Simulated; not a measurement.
## HfO2 (Fm-3m): stress along the axis against strain, fitted and tested on a withheld row

System: HfO2 (Fm-3m), 2 O and 1 Hf in the cell. From the study “HfO2 (Fm-3m) under uniaxial strain along [001]”.

Method: DFT PBEsol, scalar-relativistic, plane waves, PAW; PAW set soft_1. Settings shared by all rows: cutoff 420 eV. Spin-orbit coupling is left out, which can matter for the heavy elements here. The PAW files were made for PBE; the program adapts parts of them to the functional of the run, but their partial waves stay those of PBE, an approximation that was not tested in this session. Only the zone centre was solved, so an instability at another wavevector cannot show here.

Stress is positive in compression; energies are extrapolated to zero smearing, and E0 is that at rest; the edges not held and the atoms are relaxed in each cell.

Computed values, one withheld:

```csv
strain (%),stress along the axis (GPa)
-4,23.07
-3,17.02
-2,?
-1,5.50
0,0.00
1,-5.34
2,-10.52
3,-15.57
4,-20.47
```

Q: Fit the rows given and predict the stress along the axis at strain = -2 %.

**Law.** Hooke's law makes the stress proportional to the strain at first, and higher-order elasticity bends the line, so a cubic is fitted; stress is positive in compression. In symbols, σ = c0 + c1 x + c2 x² + c3 x³, x in %, with stress along the axis in GPa.

**Fit.** Least squares on 8 rows gives c0 = -0.0012935, c1 = -5.417, c2 = 0.081199 and c3 = -0.0015962.

```csv
strain (%),computed,fit,computed − fit
-4,23.07,23.068,0.002
-3,17.02,17.024,-0.004
-1,5.50,5.499,0.001
0,0.00,-0.001,0.001
1,-5.34,-5.339,-0.001
2,-10.52,-10.523,0.003
3,-15.57,-15.565,-0.005
4,-20.47,-20.472,0.002
```

The slope at zero strain gives a Young’s modulus of −100 c1 = 542 GPa along [001].

**Prediction.** At strain = -2 % the law predicts 11.170 GPa. The computed value is 11.16 GPa, 0.010 below the prediction (0.1 % of it). The row lies between fitted rows, so this is an interpolation. The miss is 3.5 times the rms residual of the fit, 0.003.

Wall times in the study that this comes from, which may hold more runs than are used here (PBEsol, HfO2, 3 atoms, cutoff 420 eV), all on 4 threads of Arm Neoverse V2, shared host:

| run | k-mesh | runs | wall time |
| --- | --- | --- | --- |
| cell relaxation | 6×6×6 | 1 | 1.3 s |
| cell relaxation | 8×8×8 | 10 | 1.2 to 3.6 s each |
| DFPT phonons | 8×8×8 | 9 | 8.8 to 43 s each |

[Logs are printed without paths, hosts, clocks, repeated set-up lines and the standing remarks that a program may print on its own settings, such as how far it seeks lower states.]

[Hosts, paths, dates, database ids (printed as entryN), source tags and the programs' standing remarks are cut or masked in the printed files.]
